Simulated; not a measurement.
**FeCo (Wairauite): parallel and opposed starts**

Wanted: the moments of FeCo (Wairauite) and the energy of each order that was tried.

Calculated with an electronic-structure code; PBEsol; plane-wave spin-polarised DFT, collinear, default PAW files, self-consistent single point.

This is a report of a sequence of runs, with most program output left out.

### 1. Starting point

The structure is cubic, space group Pm-3m (No. 221). The conventional cell has a = 2.857 Å, b = 2.857 Å, c = 2.857 Å, α = 90.00°, β = 90.00°, γ = 90.00°. Nearest to Fe lie 8 Co at 2.47 Å. Nearest to Co lie 8 Fe at 2.47 Å. Farther neighbours are not listed.

### 2. Start 1: ferro ++

The first start has every moment pointing the same way.

The input, input.yaml:

```yaml
crystal:
  lattice:
    - [2.857, 0.0, 0.0]
    - [0.0, 2.857, 0.0]
    - [0.0, 0.0, 2.857]
  atoms:
    - { symbol: Fe, position: [0.5, 0.5, 0.5], spin: 2.8 }
    - { symbol: Co, position: [0.0, 0.0, 0.0], spin: 2.0 }
magnetization:
  spin_polarized: true
kpoints:
  mp_grid: { grid: [12, 12, 12] }
hamiltonian:
  xc: pbesol
scf:
  occupations: { method: fermi_dirac, width: 0.1 }
checkpoint:
  write: ground.run
  compress: false
  write_wavefunctions: false
  write_every: 100000
```

Started as:

```sh
$ dft run input.yaml --threads 4 --pin off --max-ram 8192MiB --backend cpu --events-out ev --progress --plain --runs-dir out
```

The job ended after 2.2 s (4 threads of Arm Neoverse V1, shared host; peak memory 0.39 GiB; 7.7 s of CPU time).

Site moment by atom:

| atom | site moment (μB) |
| --- | --- |
| Fe1 | 2.80 |
| Co2 | 1.82 |

The run ends ferromagnetic, with moments up to 2.80 μB.

### 3. Run 2 (ferri +−)

Now an order with opposed moments, at the same cutoff and smearing.

Edit input.yaml of step 2 so:

```diff
@@ -7,3 +7,3 @@
     - { symbol: Fe, position: [0.5, 0.5, 0.5], spin: 2.8 }
-    - { symbol: Co, position: [0.0, 0.0, 0.0], spin: 2.0 }
+    - { symbol: Co, position: [0.0, 0.0, 0.0], spin: -2.0 }
 magnetization:
```

Wall time 2.6 s (4 threads); peak memory 0.39 GiB; 9 s of CPU time.

Site moment by atom:

| atom | site moment (μB) |
| --- | --- |
| Fe1 | 2.80 |
| Co2 | 1.82 |

The run ends ferromagnetic, with moments up to 2.80 μB; some typed moments turned over.

### 4. Run 3 (antiferro q=(0,1/2,1/2) +−+−)

Wavevectors q are in fractions of the reciprocal vectors of the first cell as typed.

This order needs a doubled cell of 4 atoms.

input.yaml, the sections that differ from step 3:

```yaml
crystal:
  lattice:
    - [2.857, 0.0, 0.0]
    - [0.0, 5.714, 0.0]
    - [0.0, 2.857, 2.857]
  atoms:
    - { symbol: Fe, position: [0.5, 0.0, 0.5], spin: 2.8 }
    - { symbol: Fe, position: [0.5, 0.5, 0.5], spin: -2.8 }
    - { symbol: Co, position: [0.0, 0.0, 0.0], spin: 2.0 }
    - { symbol: Co, position: [0.0, 0.5, 0.0], spin: -2.0 }
kpoints:
  mp_grid: { grid: [12, 6, 12] }
# magnetization, hamiltonian, scf, checkpoint: as in step 3
```

Wall time 94 s (4 threads); peak memory 2.5 GiB.

Site moment by atom:

| atom | site moment (μB) |
| --- | --- |
| Fe1 | 2.69 |
| Fe2 | -2.69 |
| Co3 | 0.64 |
| Co4 | -0.64 |

The run ends antiferromagnetic, with moments up to 2.69 μB, 268 meV an atom above the first run in free energy.

### 5. Start 4: antiferro q=(0,0,1/2) +−+−

The density is converged from the given moments; the state reached depends on that start.

This order needs a doubled cell of 4 atoms.

This run holds the same structure in another cell (b 5.714 → 2.857 Å, c 4.040 → 5.714 Å, α 45.0 → 90.0°).

input.yaml, the sections that differ from step 4:

```yaml
crystal:
  lattice:
    - [2.857, 0.0, 0.0]
    - [0.0, 2.857, 0.0]
    - [0.0, 0.0, 5.714]
  atoms:
    - { symbol: Fe, position: [0.5, 0.5, 0.25], spin: 2.8 }
    - { symbol: Fe, position: [0.5, 0.5, 0.75], spin: -2.8 }
    - { symbol: Co, position: [0.0, 0.0, 0.0], spin: 2.0 }
    - { symbol: Co, position: [0.0, 0.0, 0.5], spin: -2.0 }
kpoints:
  mp_grid: { grid: [12, 12, 6] }
# magnetization, hamiltonian, scf, checkpoint: as in step 4
```

Wall time 14 s (4 threads); peak memory 0.6 GiB; 51 s of CPU time.

The run ends antiferromagnetic, with moments up to 2.80 μB, 226 meV an atom above the first run in free energy.

### 6. Order 5, typed as antiferro q=(1/2,1/2,1/2) +−+−

This order needs a doubled cell of 4 atoms.

This run holds the same structure in another cell (a 2.857 → 5.714 Å, b 2.857 → 4.040 Å, c 5.714 → 4.040 Å, α 90.0 → 60.0°, β 90.0 → 45.0°, γ 90.0 → 45.0°).

input.yaml, the sections that differ from step 5:

```yaml
crystal:
  lattice:
    - [5.714, 0.0, 0.0]
    - [2.857, 2.857, 0.0]
    - [2.857, 0.0, 2.857]
  atoms:
    - { symbol: Fe, position: [0.75, 0.5, 0.5], spin: 2.8 }
    - { symbol: Fe, position: [0.25, 0.5, 0.5], spin: -2.8 }
    - { symbol: Co, position: [0.0, 0.0, 0.0], spin: 2.0 }
    - { symbol: Co, position: [0.5, 0.0, 0.0], spin: -2.0 }
kpoints:
  mp_grid: { grid: [6, 12, 12] }
# magnetization, hamiltonian, scf, checkpoint: as in step 5
```

Elapsed: 21 s, on 4 threads; peak memory 0.87 GiB; 78 s of CPU time.

The run ends antiferromagnetic, with moments up to 2.79 μB; some typed moments fell under 0.15 μB, 217 meV an atom above the first run in free energy.

### 7. The states side by side

Lowest of the starts tried; no proof of the ground state; «order kept» is no where a typed moment turned over or fell under 0.15 μB. Ranking, by row:

| typed order | final state | order kept | energy over the lowest (meV an atom) | energy (meV a magnetic atom) | largest moment (μB) | net moment (μB a cell) | atoms |
| --- | --- | --- | --- | --- | --- | --- | --- |
| ferro ++ | ferromagnetic | yes | 0 | 0 | 2.797 | 4.527 | 2 |
| ferri +- | ferromagnetic | no | 0 | 0 | 2.797 | 4.527 | 2 |
| antiferro q=(1/2,1/2,1/2) +-+- | antiferromagnetic | no | 216.7 | 216.7 | 2.792 | 0 | 4 |
| antiferro q=(0,0,1/2) +-+- | antiferromagnetic | yes | 225.6 | 225.6 | 2.795 | 0 | 4 |
| antiferro q=(0,1/2,1/2) +-+- | antiferromagnetic | yes | 268.3 | 268.3 | 2.687 | 0 | 4 |

### 8. Check by the couplings

Couplings from a run on the lowest state (constrained moments), the nearest shells, then any above a tenth of the largest J:

| pair | distance (Å) | mean J (meV) | range within the shell (meV) |
| --- | --- | --- | --- |
| Co–Fe | 2.47 | 38.8 | 0 |
| Fe–Fe | 2.86 | -1.74 | 0 |
| Co–Co | 2.86 | -0.775 | 0 |
| Fe–Fe | 4.04 | -0.700 | 0 |
| Co–Co | 4.04 | -0.384 | 0 |
| Co–Fe | 4.74 | 1.64 | 0 |
| Fe–Fe | 4.95 | -4.14 | 0 |
| Co–Co | 4.95 | -1.12 | 0 |

With E = −Σ J e·e over ordered pairs, summed pair by pair out to 8.08 Å, the orders cost (meV a magnetic atom):

| typed order | self-consistent | from the couplings |
| --- | --- | --- |
| ferro ++ | 0.0 | 0.0 |
| antiferro q=(0,0,1/2) +-+- | 225.6 | 277.1 |
| antiferro q=(0,1/2,1/2) +-+- | 268.3 | 314.8 |

### 9. Outcome

```yaml
lowest_state_found: ferromagnetic (typed ferro ++)
largest_site_moment_in_that_state: 2.80 μB
net_moment_a_cell_in_that_state: 4.53 μB
next_state: antiferromagnetic, 217 meV a magnetic atom higher
```

Of the runs that finished, the ferromagnetic state from the start «ferro ++» lies lowest, with moments up to 2.80 μB, 217 meV a magnetic atom below the next, an antiferromagnetic state. 2 of 5 starts lost or turned typed moments, so their energies belong to the state reached, not the one typed. The couplings rank the orders as the self-consistent runs do; the largest miss is 51.5 meV, on an order at 226 meV.

What this leaves open: Only free energies at a smearing of 0.1 eV are compared; with states at the Fermi level the differences shift at zero width. Only 4 distinct end states were reached, which is no proof of the ground state: further patterns and wavevectors are not in the ranking. The cell is a database entry; whether it is the phase that this substance takes at low temperature was not checked, so the results belong to this structure alone.

[Logs and program files are shortened in this print: banners, set-up blocks, solver, clock and traceback lines can be left out without a mark of their own.]

[Logs are printed without paths, hosts, clocks, repeated set-up lines and the standing remarks that a program may print on its own settings, such as how far it seeks lower states.]

[Hosts, paths, dates, database ids (printed as entryN), source tags and the programs' standing remarks are cut or masked in the printed files.]

[Where a cell is said to come from a database of computed structures, the database is the Materials Project.]
